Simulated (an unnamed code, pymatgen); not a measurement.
# ThGa2: a ladder of relaxations against experiment

A determination of ThGa2 (Journal of the Less-Common Metals 104 15 1984; from the Crystallography Open Database) has the symmetry I4_1/amd by its coordinates and, in the standard setting, a = 4.2470 Å, c = 14.7010 Å; the temperature isn't stated. Of 1 other database entry left by a screen for date, conditions and known doubts (one for each paper, copies merged, outliers from papers on other subjects dropped), 1 agrees within 0.3 % on the edges; its volume differs by -0.7 %. The database also has entries of this formula in P6/mmm, which weren't examined. The calculations give a static lattice, without the thermal and zero-point expansion that the measured cell holds, so a cell somewhat smaller than measured can be the better one. How near does each level of theory come, and at what cost?

Method: plane-wave DFT, scalar-relativistic, without spin-orbit coupling; levels PBEsol, r2SCAN, r2SCAN-D4 and r2SCAN+rVV10, program as each step says, in the unnamed code.

This is a report of a sequence of runs, with most program output left out.

**1. Starting point**

The structure is tetragonal, space group I4_1/amd (No. 141). The conventional cell has a = 4.247 Å, b = 4.247 Å, c = 14.701 Å, α = 90.00°, β = 90.00°, γ = 90.00°. Nearest to Th lie 12 Ga at 3.24 Å. Nearest to Ga lie 3 Ga at 2.45 Å and 6 Th at 3.24 Å. Farther neighbours are not listed.

Structure file:

```cif
data_structure
_symmetry_space_group_name_H-M 'I4_1/amd:1'
_symmetry_Int_Tables_number 141
_cell_length_a 4.2470
_cell_length_b 4.2470
_cell_length_c 14.7010
_cell_angle_alpha 90.000
_cell_angle_beta 90.000
_cell_angle_gamma 90.000
_cell_volume 265.16
loop_
_atom_site_label
_atom_site_type_symbol
_atom_site_symmetry_multiplicity
_atom_site_Wyckoff_symbol
_atom_site_fract_x
_atom_site_fract_y
_atom_site_fract_z
_atom_site_occupancy
Th1 Th 4 a 0.00000 0.00000 0.00000 1
Ga1 Ga 8 e 0.00000 0.00000 0.41660 1
```

**2. PBEsol, the base run**

PBEsol is the base level; it sets the cell against which the other runs are read. The cutoff is 420 eV.

input.yaml

```yaml
crystal:
  lattice:
    - [-2.1235, 2.1235, 7.3505]
    - [2.1235, -2.1235, 7.3505]
    - [2.1235, 2.1235, -7.3505]
  atoms:
    - { symbol: Th, position: [0.0, 0.0, 0.0] }
    - { symbol: Th, position: [0.75, 0.25, 0.5] }
    - { symbol: Ga, position: [0.4166, 0.4166, 0.0] }
    - { symbol: Ga, position: [0.1666, 0.6666, 0.5] }
    - { symbol: Ga, position: [0.3334, 0.8334, 0.5] }
    - { symbol: Ga, position: [0.5834, 0.5834, 0.0] }
kpoints:
  mp_grid: { grid: [11, 11, 11] }
scf:
  occupations: { method: fermi_dirac, width: 0.05 }
hamiltonian:
  xc: pbesol
  pseudopotentials: { kind: paw }
relax:
  f_tol: 0.01
  max_steps: 60
  cell: { stress_tol: 0.02 }
output:
  forces: true
  stress: true
```

On the command line:

```bash
dft run input.yaml --threads 2 --pin off --max-ram 4096MiB --backend cpu --events-out ev --progress --plain --runs-dir out
```

It took 3.8 min on 2 threads of Arm Neoverse N1, shared host; peak memory 0.81 GiB.

The PAW files were generated with PBE; the program regenerates their frozen core and local potential for this functional.

The steps of the relaxation:

```
step  energy less that of the first step (eV)  largest force component (eV/Å)  pressure (GPa)  volume (Å³)
   1                                   0.0000                          0.0457           -2.42       132.58
   2                                  -0.0167                          0.0067            1.42       127.67
   3                                  -0.0252                          0.0137            0.07       129.34
   4                                  -0.0254                          0.0054            0.00       129.40
  5*                                  -0.0248                          0.0054            0.00       129.40
```

Relaxation steps marked * repeat the geometry before them on a plane-wave basis chosen anew for their cell, so energy and pressure can jump there.

Forces are held to the 16 operations that the run works with; a distortion that breaks them can't arise in this run.

```
conventional cell, symmetrised  before   after  change
                         a (Å)   4.247   4.214  -0.8 %
                         b (Å)   4.247   4.214  -0.8 %
                         c (Å)  14.701  14.577  -0.8 %
              volume (Å³/atom)   22.10   21.57  -2.4 %
```

The relaxed structure:

```
Th Ga
1.0
    -2.10678    2.10678    7.28857
     2.10678   -2.10678    7.28857
     2.10678    2.10678   -7.28857
Th Ga
2 4
Direct
  0.00000 0.00000 0.00000
  0.75000 0.25000 0.50000
  0.41678 0.41678 0.00000
  0.16678 0.66678 0.50000
  0.33322 0.83322 0.50000
  0.58322 0.58322 0.00000
```

Conventional cell: a = 4.2136 Å (-0.79 %), c = 14.5771 Å (-0.84 %); volume 21.567 Å³ an atom.

PBEsol: volume error -2.4 %.

**3. r2SCAN**

The meta-GGA r2SCAN adds the kinetic-energy density and is more flexible than a GGA; it wants a higher cutoff. The cutoff is 500 eV.

input.yaml: that of step 2 with these lines changed.

```diff
@@ -17,3 +17,3 @@
 hamiltonian:
-  xc: pbesol
+  xc: r2scan
   pseudopotentials: { kind: paw }
```

The job ended after 8 min (2 threads; peak memory 1.1 GiB).

The PAW files were generated with PBE; the program regenerates their frozen core for this functional.

Conventional cell: a = 4.2645 Å (+0.41 %), c = 14.6338 Å (-0.46 %); volume 22.177 Å³ an atom.

r2SCAN: volume error +0.4 %, against -2.4 % for PBEsol; the edges move by 1.21 % at most.

**4. PBEsol, fixed cell**

Holding the measured cell shows how hard the functional pushes on it, and relaxing the atoms shows whether the given positions are at rest.

input.yaml: that of step 3 with these lines changed.

```diff
@@ -17,3 +17,3 @@
 hamiltonian:
-  xc: r2scan
+  xc: pbesol
   pseudopotentials: { kind: paw }
@@ -22,3 +22,2 @@
   max_steps: 60
-  cell: { stress_tol: 0.02 }
 output:
```

The job ended after 91 s (2 threads; peak memory 0.81 GiB).

Fixed cell: the pressure is -2.4 GPa, so this level wants a smaller cell; atoms move by 0.003 Å at most.

**5. r2SCAN-D4**

A dispersion term is added to r2SCAN, to see how much it pulls the cell in. D4 scales its coefficients with the atomic charges, which D3 doesn't. The cutoff is 500 eV.

input.yaml: that of step 4 with these lines changed.

```diff
@@ -17,4 +17,5 @@
 hamiltonian:
-  xc: pbesol
+  xc: r2scan
   pseudopotentials: { kind: paw }
+  dispersion: d4
 relax:
@@ -22,2 +23,3 @@
   max_steps: 60
+  cell: { stress_tol: 0.02 }
 output:
```

The job ended after 7.8 min (2 threads; peak memory 1.1 GiB).

Conventional cell: a = 4.2480 Å (+0.02 %), c = 14.5902 Å (-0.75 %); volume 21.941 Å³ an atom.

r2SCAN-D4: volume error -0.7 %, against +0.4 % for r2SCAN; the edges move by 0.39 % at most.

**6. r2SCAN+rVV10**

A dispersion term is added to r2SCAN, to see how much it pulls the cell in. rVV10 is a nonlocal functional of the density, not a sum over atom pairs. The cutoff is 500 eV.

input.yaml: that of step 5 with these lines changed.

```diff
@@ -19,3 +19,3 @@
   pseudopotentials: { kind: paw }
-  dispersion: d4
+  dispersion: rvv10
 relax:
```

The job ended after 7.6 min (2 threads; peak memory 1.3 GiB; 15 min of CPU time).

Conventional cell: a = 4.2477 Å (+0.02 %), c = 14.5927 Å (-0.74 %); volume 21.941 Å³ an atom.

r2SCAN+rVV10: volume error -0.7 %, against +0.4 % for r2SCAN; the edges move by 0.39 % at most.

**7. All runs together**

```
         run  Δa (%)  Δc (%)     c/a  ΔV (%)  largest atom shift from the start (Å)  wall time
      PBEsol   -0.79   -0.84  3.4596    -2.4                                  0.003    3.8 min
      r2SCAN   +0.41   -0.46  3.4315    +0.4                                  0.001      8 min
   r2SCAN-D4   +0.02   -0.75  3.4346    -0.7                                  0.001    7.8 min
r2SCAN+rVV10   +0.02   -0.74  3.4354    -0.7                                  0.001    7.6 min
```

The measured c/a is 3.4615. Shifts are changes of fractional coordinates times the final cell. The unnamed code times are on 2 threads of Arm Neoverse N1, shared host.

**8. Results**

| Item | Value |
| --- | --- |
| measured volume | 22.097 Å³ an atom |
| range over the levels shown, base settings | -2.4 to +0.4 % |
| a, r2SCAN | 4.2645 Å (measured 4.2470 Å) |
| c, r2SCAN | 14.6338 Å (measured 14.7010 Å) |

**Reading.** Among the levels shown here at base settings, nearest the measured volume is r2SCAN (+0.4 %) and furthest PBEsol (-2.4 %). Thermal and zero-point motion add to the measured volume, from a few tenths of a percent in stiff or open networks to a few percent in soft salts, soft metals and crystals of the lightest elements, and a static lattice lacks it, so the fair target lies somewhat below the measured value, by an amount that wasn't calculated. The other entries differ from the reference by up to 0.7 % in volume. The order among levels that lie close together is therefore not settled, and convergence was looked at for the base level at most. Dispersion changes the volume by -1.1 points in r2SCAN-D4 and -1.1 points in r2SCAN+rVV10. Pairwise terms ignore metallic screening; in a metal they tend to overbind, and a gain from them may be a cancelling of errors. No denser mesh or higher cutoff was run at the base level, so convergence in that isn't shown. No run shown here has spin-orbit coupling, which can matter for elements this heavy. Among the unnamed-code levels shown, wall times run from 3.8 min (PBEsol) to 8 min (r2SCAN); they depend on the number of relaxation steps and on a shared host as well as on the functional. The series held 1 more run that this account leaves out. A further level at base settings is among them, so «nearest», «furthest» and the ranges hold for the levels shown alone.

[Logs are printed without paths, hosts, clocks, repeated set-up lines and the standing remarks that a program may print on its own settings, such as how far it seeks lower states.]

[Hosts, paths, dates, database ids (printed as entryN), source tags and the programs' standing remarks are cut or masked in the printed files.]

[Quantum ESPRESSO's closing line is left out.]
